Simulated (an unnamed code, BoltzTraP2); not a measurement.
**BP: deformation potentials from strained cells**

Wanted: volume and shear deformation potentials of BP, with elastic constants from the same runs. The cell was relaxed beforehand at this level; its volume lies 2.8 % under that of the starting entry.

Calculated with the unnamed code; DFT LDA, scalar-relativistic, plane waves, PAW.

### 1. The starting structure

Symmetry: P6_3mc, No. 186, hexagonal system. The conventional cell has a = 3.158 Å, b = 3.158 Å, c = 5.241 Å, α = 90.00°, β = 90.00°, γ = 120.00°. Nearest to B lie 4 P at 1.94 to 1.96 Å. P has 4 B at 1.94 to 1.96 Å nearest. Farther neighbours are not listed.

### 2. Tighter thresholds

The runs that follow take small differences, which need a base closer to rest than an ordinary relaxation gives.

Input file input.yaml:

```yaml
crystal:
  lattice:
    - [3.1582631242, 0.0, 0.0]
    - [-1.5791315621, 2.7351360974, 0.0]
    - [0.0, 0.0, 5.2412266013]
  atoms:
    - { symbol: B, position: [0.6666666667, 0.3333333333, 0.5004740495] }
    - { symbol: B, position: [0.3333333333, 0.6666666667, 0.0004740495] }
    - { symbol: P, position: [0.6666666667, 0.3333333333, 0.8745259505] }
    - { symbol: P, position: [0.3333333333, 0.6666666667, 0.3745259505] }
kpoints:
  mp_grid: { grid: [12, 12, 6] }
hamiltonian:
  xc: lda
scf:
  occupations: { method: fixed }
output:
  forces: true
  stress: true
  eigenvalues: true
relax:
  adjacent_minimum: "off"
  f_tol: 0.001
  max_steps: 60
  cell: { stress_tol: 0.01 }
```

Command:

```console
> dft run input.yaml --threads 2 --pin off --max-ram 5120MiB --backend cpu --events-out ev --progress --plain --runs-dir out
```

Numbers of over 12 decimals in the logs are rounded to 6 here.

The log of the run:

```text
Engine: dft, x86_64-unknown-linux-gnu
Pseudopotentials: kind: paw
Pseudopotential: B, paw, valence charge 3, recommended cutoff 420 eV (normal), B.paw
Pseudopotential: P, paw, valence charge 5, recommended cutoff 420 eV (normal), P.paw
Functional definition: SPW92
  exchange = slater_x
  correlation = pw_c
Crystal: 4 atoms, lattice volume = 45.275 Å³
Basis set: ecut = 420 eV, 881 PW (Γ)
[...]
cell:  # Å, volume = 45.2752 Å³
    - [3.158263, 0.0, 0.0]
    - [-1.579132, 2.735136, 0.0]
    - [0.0, 0.0, 5.2412266013]
  atoms:
    - { symbol: B, position: [0.666667, 0.333333, 0.500474] }
    - { symbol: B, position: [0.333333, 0.666667, 0.0004740495] }
    - { symbol: P, position: [0.666667, 0.333333, 0.8745259505] }
    - { symbol: P, position: [0.333333, 0.666667, 0.374526] }
[key lines of the parts left out:]
SCF converged after 4 iterations
Free energy (F): -1753.236973 eV
Fermi energy:    9.808468 eV
P = ⅓ Tr σ = -0.0012 GPa (-0.012 kbar)
```

The job ended after 4.7 s (2 threads of Intel Xeon Platinum 8259CL at 2.50GHz (Skylake/Cascade Lake), shared host; peak memory 0.41 GiB).

Little changed from the start: no atom moved by 0.005 Å and no cell edge by 0.1 %.

This step gave:

| Property | Result |
| --- | --- |
| free energy | -1753.2370 eV |
| pressure | -0.001240 GPa |
| energy per atom | -438.3092 eV |
| volume per atom | 11.32 Å³ |
| VBM k | 0, 0, 0 |
| CBM k | 0.3333, 0.3333, 0 |
| gap on the ground-state mesh | 0.7851 eV |
| direct gap on the ground-state mesh | 2.729 eV |

### 3. Curvature at the band edges

The curvature is taken from levels at small steps around each extremum, in 13 directions and at two step lengths.

input.yaml, the sections that differ from step 2:

```yaml
scf:
  occupations: { method: gaussian, width: 0.01 }
  n_extra_bands: 10
output:
  eigenvalues: true
  eigenstates:
    kpoints:
      - [0.333333333, 0.333333333, 0.0]
      - [0.337354559, 0.331322721, 0.0]
      - [0.333333333, 0.336815817, 0.0]
      - [0.333333333, 0.333333333, 0.006673337]
      - [0.336176769, 0.334374103, 0.0]
      - [0.336176769, 0.329449128, 0.0]
      - [0.336176769, 0.331911615, 0.004718762]
      - [0.336176769, 0.331911615, -0.004718762]
      [... 151 more points cut here ...]
checkpoint:
  read: start.run
  write: ck
  compress: false
  write_wavefunctions: false
  write_every: 100000
# crystal, kpoints, hamiltonian: as in step 2
# relax: removed
```

The log of the run:

```text
[...]
Crystal: 4 atoms, lattice volume = 45.275 Å³
Basis set: ecut = 420 eV, 881 PW (Γ)
Bands: 18, of which v1, the nominal top of the filled ones, is band 8 counted from 1 (7 counted from 0)
Symmetry: 12 space group operations
[...]
k-points: 76 of 864 (time reversal used)
[...]
--- Band table (eV; the first three rows and the last of 76) ---
  k-point 0: bands = [... 4 lower, 7.6481, 9.3441, 9.8085, 9.8085, 12.5379, 12.5379, 13.0070, 13.1596, ... 6 higher]
  k-point 1: bands = [... 4 lower, 7.7478, 8.3866, 9.5708, 9.5708, 12.7592, 12.7592, 13.2180, 13.3893, ... 6 higher]
  k-point 2: bands = [... 4 lower, 8.0387, 8.0387, 9.0478, 9.0478, 13.2844, 13.2844, 13.3786, 13.6721, ... 6 higher]
  k-point 75: bands = [... 4 lower, 3.1047, 3.1047, 6.8895, 6.8895, 12.9768, 12.9768, 14.5477, 14.5477, ... 6 higher]
[key lines of the parts left out:]
SCF converged after 7 iterations
Free energy (F): -1753.236973 eV
Fermi energy:    10.201030 eV
```

It took 5.8 s on 2 threads; peak memory 0.41 GiB; 11 s of CPU time.

Numbers from this step:

```
gap                             : 0.7851 eV
least direct gap at the extrema : 2.729 eV
```

Principal masses from central differences at 0.008 and 0.03 1/Å; none where several bands meet, where no mass tensor could be fitted or where the gap at the point is too small for a parabola. Band extrema:

```csv
band,point,k1,k2,k3,valleys in the zone,degeneracy,E - E_VBM (eV),direct gap there (eV),m1 (m_e),m2 (m_e),m3 (m_e),DOS mass of one valley (m_e),conductivity mass (m_e),non-parabolicity (1/eV)
conduction,K,0.3333,0.3333,0,2,1,0.7851,5.743,0.244,0.419,0.419,0.35,0.338,-
conduction,M,0,-0.5,0,3,1,1.076,3.187,0.125,1.22,1.26,0.577,0.312,-
valence,Γ,0,0,0,1,2,0,2.729,-,-,-,-,-,-
```

The refined gap is 0.785 eV, within a few meV of the value on the ground-state mesh.

### 4. Strained cell: uniform, +0.5 %

Uniform scaling of the cell gives the volume potentials and the stiffness against it.

The cell differs from the one that the last finished run ended in (a 3.158 → 3.174 Å, b 3.158 → 3.174 Å, c 5.241 → 5.267 Å).

Input file input.yaml:

```yaml
crystal:
  lattice:
    - [3.1740544398, 0.0, 0.0]
    - [-1.5870272199, 2.7488117779, 0.0]
    - [0.0, 0.0, 5.2674327343]
  atoms:
    - { symbol: B, position: [0.6666666667, 0.3333333333, 0.5004740495] }
    - { symbol: B, position: [0.3333333333, 0.6666666667, 0.0004740495] }
    - { symbol: P, position: [0.6666666667, 0.3333333333, 0.8745259505] }
    - { symbol: P, position: [0.3333333333, 0.6666666667, 0.3745259505] }
kpoints:
  mp_grid: { grid: [9, 9, 4] }
hamiltonian:
  xc: lda
scf:
  occupations: { method: gaussian, width: 0.01 }
  n_extra_bands: 8
output:
  forces: true
  stress: true
  eigenvalues: true
  eigenstates:
    kpoints:
      - [0.333333333, 0.333333333, 0.0]
      - [0.5, 0.5, 0.0]
      - [0.0, 0.5, 0.0]
      - [0.5, 0.0, 0.0]
      - [0.0, 0.0, 0.0]
  write_potential: true
  volumetric_format: npy
relax:
  adjacent_minimum: "off"
  f_tol: 0.002
  max_steps: 30
```

The log of the run:

```text
[...]
--- Relaxed structure (3 steps of the walk, 3 accepted, 0 SCFs on fresh bases) ---
  F+E_penalty+E_count = -1753.23092450 eV   max|allowed force component| = 4.632e-6 eV/Å
  atoms:
    - { symbol: B, position: [0.666667, 0.333333, 0.500415] }
    - { symbol: B, position: [0.333333, 0.666667, 0.000415208] }
    - { symbol: P, position: [0.666667, 0.333333, 0.874585] }
    - { symbol: P, position: [0.333333, 0.666667, 0.374585] }
[key lines of the parts left out:]
SCF converged after 7 iterations
Free energy (F): -1753.230925 eV
Fermi energy:    10.018736 eV
P = ⅓ Tr σ = -2.5586 GPa (-25.586 kbar)
```

Elapsed: 3.9 s, on 2 threads; peak memory 0.4 GiB.

Hardly anything moved in the relaxation; the energy changed by under 0.2 meV an atom.

A gap read on the k-mesh alone can miss the band edges.

From the run's Fermi level; bands 1 to 8 are filled. Levels at the listed points:

```csv
k1,k2,k3,band 6 (eV),band 7 (eV),band 8 (eV),band 9 (eV),band 10 (eV),band 11 (eV)
0.3333,0.3333,0,-5.519,-5.519,-5.31,0.4273,6.902,6.902
0.5,0.5,0,-4.824,-4.745,-2.512,0.673,3.252,4.013
0,0.5,0,-4.824,-4.745,-2.512,0.673,3.252,4.013
0.5,0,0,-4.824,-4.745,-2.512,0.673,3.252,4.013
0,0,0,-0.874,-0.4273,-0.4273,2.299,2.299,2.751
```

The pressure is -2.56 GPa.

### 5. Strained cell: uniform, -0.5 %

The same strain reversed: the difference of the two runs gives the linear term.

The cell differs from the one that the last finished run ended in (a 3.174 → 3.142 Å, b 3.174 → 3.142 Å, c 5.267 → 5.215 Å).

input.yaml: that of step 4 with these lines changed.

```diff
@@ -2,5 +2,5 @@
   lattice:
-    - [3.1740544398, 0.0, 0.0]
-    - [-1.5870272199, 2.7488117779, 0.0]
-    - [0.0, 0.0, 5.2674327343]
+    - [3.1424718086, 0.0, 0.0]
+    - [-1.5712359043, 2.7214604169, 0.0]
+    - [0.0, 0.0, 5.2150204683]
   atoms:
```

The log of the run:

```text
[...]
Crystal: 4 atoms, lattice volume = 44.599 Å³
Basis set: ecut = 420 eV, 881 PW (Γ)
Bands: 16, of which v1, the nominal top of the filled ones, is band 8 counted from 1 (7 counted from 0)
Symmetry: 12 space group operations
[...]
k-points: 36 of 324 (time reversal used)
[...]
--- Relaxed structure (3 steps of the walk, 3 accepted, 0 SCFs on fresh bases) ---
  F+E_penalty+E_count = -1753.23069875 eV   max|allowed force component| = 8.872e-7 eV/Å
  atoms:
    - { symbol: B, position: [0.666667, 0.333333, 0.500503] }
    - { symbol: B, position: [0.333333, 0.666667, 0.000503161] }
    - { symbol: P, position: [0.666667, 0.333333, 0.874497] }
    - { symbol: P, position: [0.333333, 0.666667, 0.374497] }
[key lines of the parts left out:]
SCF converged after 7 iterations
Free energy (F): -1753.230699 eV
Fermi energy:    10.386327 eV
P = ⅓ Tr σ = 2.7317 GPa (27.317 kbar)
```

Run time: 3.8 s. Hardware: 2 threads; peak memory 0.35 GiB.

No atom moved by 0.005 Å in the relaxation.

From the run's Fermi level; bands 1 to 8 are filled. Levels at the listed points:

```csv
k1,k2,k3,band 6 (eV),band 7 (eV),band 8 (eV),band 9 (eV),band 10 (eV),band 11 (eV)
0.3333,0.3333,0,-5.609,-5.609,-5.393,0.3587,7.123,7.123
0.5,0.5,0,-4.878,-4.832,-2.494,0.6943,3.295,4.079
0,0.5,0,-4.878,-4.832,-2.494,0.6943,3.295,4.079
0.5,0,0,-4.878,-4.832,-2.494,0.6943,3.295,4.079
0,0,0,-0.8368,-0.3587,-0.3587,2.377,2.377,2.86
```

The pressure is 2.73 GPa.

### 6. Strained cell: along x, +0.5 %

A stretch along x gives the potentials and stresses for that axis.

The cell differs from the one that the last finished run ended in (a 3.142 → 3.174 Å, b 3.142 → 3.162 Å, c 5.215 → 5.241 Å).

input.yaml: that of step 5 with these lines changed.

```diff
@@ -2,5 +2,5 @@
   lattice:
-    - [3.1424718086, 0.0, 0.0]
-    - [-1.5712359043, 2.7214604169, 0.0]
-    - [0.0, 0.0, 5.2150204683]
+    - [3.1740544398, 0.0, 0.0]
+    - [-1.5870272199, 2.7351360974, 0.0]
+    - [0.0, 0.0, 5.2412266013]
   atoms:
```

The log of the run:

```text
[...]
Crystal: 4 atoms, lattice volume = 45.502 Å³
Basis set: ecut = 420 eV, 889 PW (Γ)
Bands: 16, of which v1, the nominal top of the filled ones, is band 8 counted from 1 (7 counted from 0)
Symmetry: 4 space group operations
[...]
k-points: 75 of 324 (time reversal used)
[...]
--- Relaxed structure (3 steps of the walk, 3 accepted, 0 SCFs on fresh bases) ---
  F+E_penalty+E_count = -1753.23496538 eV   max|allowed force component| = 2.012e-4 eV/Å
  atoms:
    - { symbol: B, position: [0.666864, 0.333728, 0.500341] }
    - { symbol: B, position: [0.333136, 0.666272, 0.000340616] }
    - { symbol: P, position: [0.666823, 0.333646, 0.874659] }
    - { symbol: P, position: [0.333177, 0.666354, 0.374659] }
[key lines of the parts left out:]
SCF converged after 6 iterations
Free energy (F): -1753.234965 eV
Fermi energy:    10.153661 eV
P = ⅓ Tr σ = -0.8546 GPa (-8.546 kbar)
```

The job ended after 7.6 s (2 threads; peak memory 0.39 GiB).

No atom moved by 0.005 Å in the relaxation.

From the run's Fermi level; bands 1 to 8 are filled. Levels at the listed points:

```csv
k1,k2,k3,band 6 (eV),band 7 (eV),band 8 (eV),band 9 (eV),band 10 (eV),band 11 (eV)
0.3333,0.3333,0,-5.576,-5.557,-5.338,0.3988,6.983,7.007
0.5,0.5,0,-4.848,-4.791,-2.496,0.6777,3.281,4.034
0,0.5,0,-4.917,-4.78,-2.562,0.5881,3.233,3.974
0.5,0,0,-4.848,-4.791,-2.496,0.6777,3.281,4.034
0,0,0,-0.8608,-0.446,-0.3987,2.269,2.312,2.816
```

### 7. Strained cell: along x, -0.5 %

The same strain reversed: the difference of the two runs gives the linear term.

The cell differs from the one that the last finished run ended in (a 3.174 → 3.142 Å, b 3.162 → 3.154 Å, γ 120.1 → 119.9°).

input.yaml: that of step 6 with these lines changed.

```diff
@@ -2,4 +2,4 @@
   lattice:
-    - [3.1740544398, 0.0, 0.0]
-    - [-1.5870272199, 2.7351360974, 0.0]
+    - [3.1424718086, 0.0, 0.0]
+    - [-1.5712359043, 2.7351360974, 0.0]
     - [0.0, 0.0, 5.2412266013]
```

The log of the run:

```text
[...]
Crystal: 4 atoms, lattice volume = 45.049 Å³
Basis set: ecut = 420 eV, 881 PW (Γ)
Bands: 16, of which v1, the nominal top of the filled ones, is band 8 counted from 1 (7 counted from 0)
Symmetry: 4 space group operations
[...]
k-points: 75 of 324 (time reversal used)
[...]
--- Relaxed structure (3 steps of the walk, 3 accepted, 0 SCFs on fresh bases) ---
  F+E_penalty+E_count = -1753.23485670 eV   max|allowed force component| = 1.806e-4 eV/Å
  atoms:
    - { symbol: B, position: [0.666460, 0.332920, 0.500582] }
    - { symbol: B, position: [0.333540, 0.667080, 0.000581643] }
    - { symbol: P, position: [0.666509, 0.333018, 0.874418] }
    - { symbol: P, position: [0.333491, 0.666982, 0.374418] }
[key lines of the parts left out:]
SCF converged after 6 iterations
Free energy (F): -1753.234857 eV
Fermi energy:    10.273560 eV
P = ⅓ Tr σ = 0.8888 GPa (8.888 kbar)
```

Elapsed: 7.2 s, on 2 threads; peak memory 0.42 GiB.

No atom moved by 0.005 Å in the relaxation.

From the run's Fermi level; bands 1 to 8 are filled. Levels at the listed points:

```csv
k1,k2,k3,band 6 (eV),band 7 (eV),band 8 (eV),band 9 (eV),band 10 (eV),band 11 (eV)
0.3333,0.3333,0,-5.594,-5.575,-5.389,0.3631,6.995,7.018
0.5,0.5,0,-4.882,-4.807,-2.535,0.665,3.242,4.033
0,0.5,0,-4.823,-4.808,-2.467,0.7563,3.288,4.094
0.5,0,0,-4.882,-4.807,-2.535,0.665,3.242,4.033
0,0,0,-0.8757,-0.4128,-0.363,2.33,2.382,2.77
```

### 8. Strained cell: along z, +0.5 %

A stretch along z gives the potentials and stresses for that axis.

The cell differs from the one that the last finished run ended in (a 3.142 → 3.158 Å, c 5.241 → 5.267 Å; other edges change by under 0.2 %).

input.yaml: that of step 7 with these lines changed.

```diff
@@ -2,5 +2,5 @@
   lattice:
-    - [3.1424718086, 0.0, 0.0]
-    - [-1.5712359043, 2.7351360974, 0.0]
-    - [0.0, 0.0, 5.2412266013]
+    - [3.1582631242, 0.0, 0.0]
+    - [-1.5791315621, 2.7351360974, 0.0]
+    - [0.0, 0.0, 5.2674327343]
   atoms:
```

The log of the run:

```text
[...]
Crystal: 4 atoms, lattice volume = 45.502 Å³
Basis set: ecut = 420 eV, 881 PW (Γ)
Bands: 16, of which v1, the nominal top of the filled ones, is band 8 counted from 1 (7 counted from 0)
Symmetry: 12 space group operations
[...]
k-points: 36 of 324 (time reversal used)
[...]
--- Relaxed structure (3 steps of the walk, 3 accepted, 0 SCFs on fresh bases) ---
  F+E_penalty+E_count = -1753.23469246 eV   max|allowed force component| = 3.656e-5 eV/Å
  atoms:
    - { symbol: B, position: [0.666667, 0.333333, 0.500648] }
    - { symbol: B, position: [0.333333, 0.666667, 0.000647883] }
    - { symbol: P, position: [0.666667, 0.333333, 0.874352] }
    - { symbol: P, position: [0.333333, 0.666667, 0.374352] }
[key lines of the parts left out:]
SCF converged after 6 iterations
Free energy (F): -1753.234692 eV
Fermi energy:    10.137102 eV
P = ⅓ Tr σ = -0.8806 GPa (-8.806 kbar)
```

Wall time 4 s (2 threads); peak memory 0.39 GiB.

[end of part 1 of 2]

[Launcher and loader lines and one remark on files are left out of these logs.]

[Logs are printed without paths, hosts, clocks, repeated set-up lines and the standing remarks that a program may print on its own settings, such as how far it seeks lower states.]

[Hosts, paths, dates, database ids (printed as entryN), source tags and the programs' standing remarks are cut or masked in the printed files.]
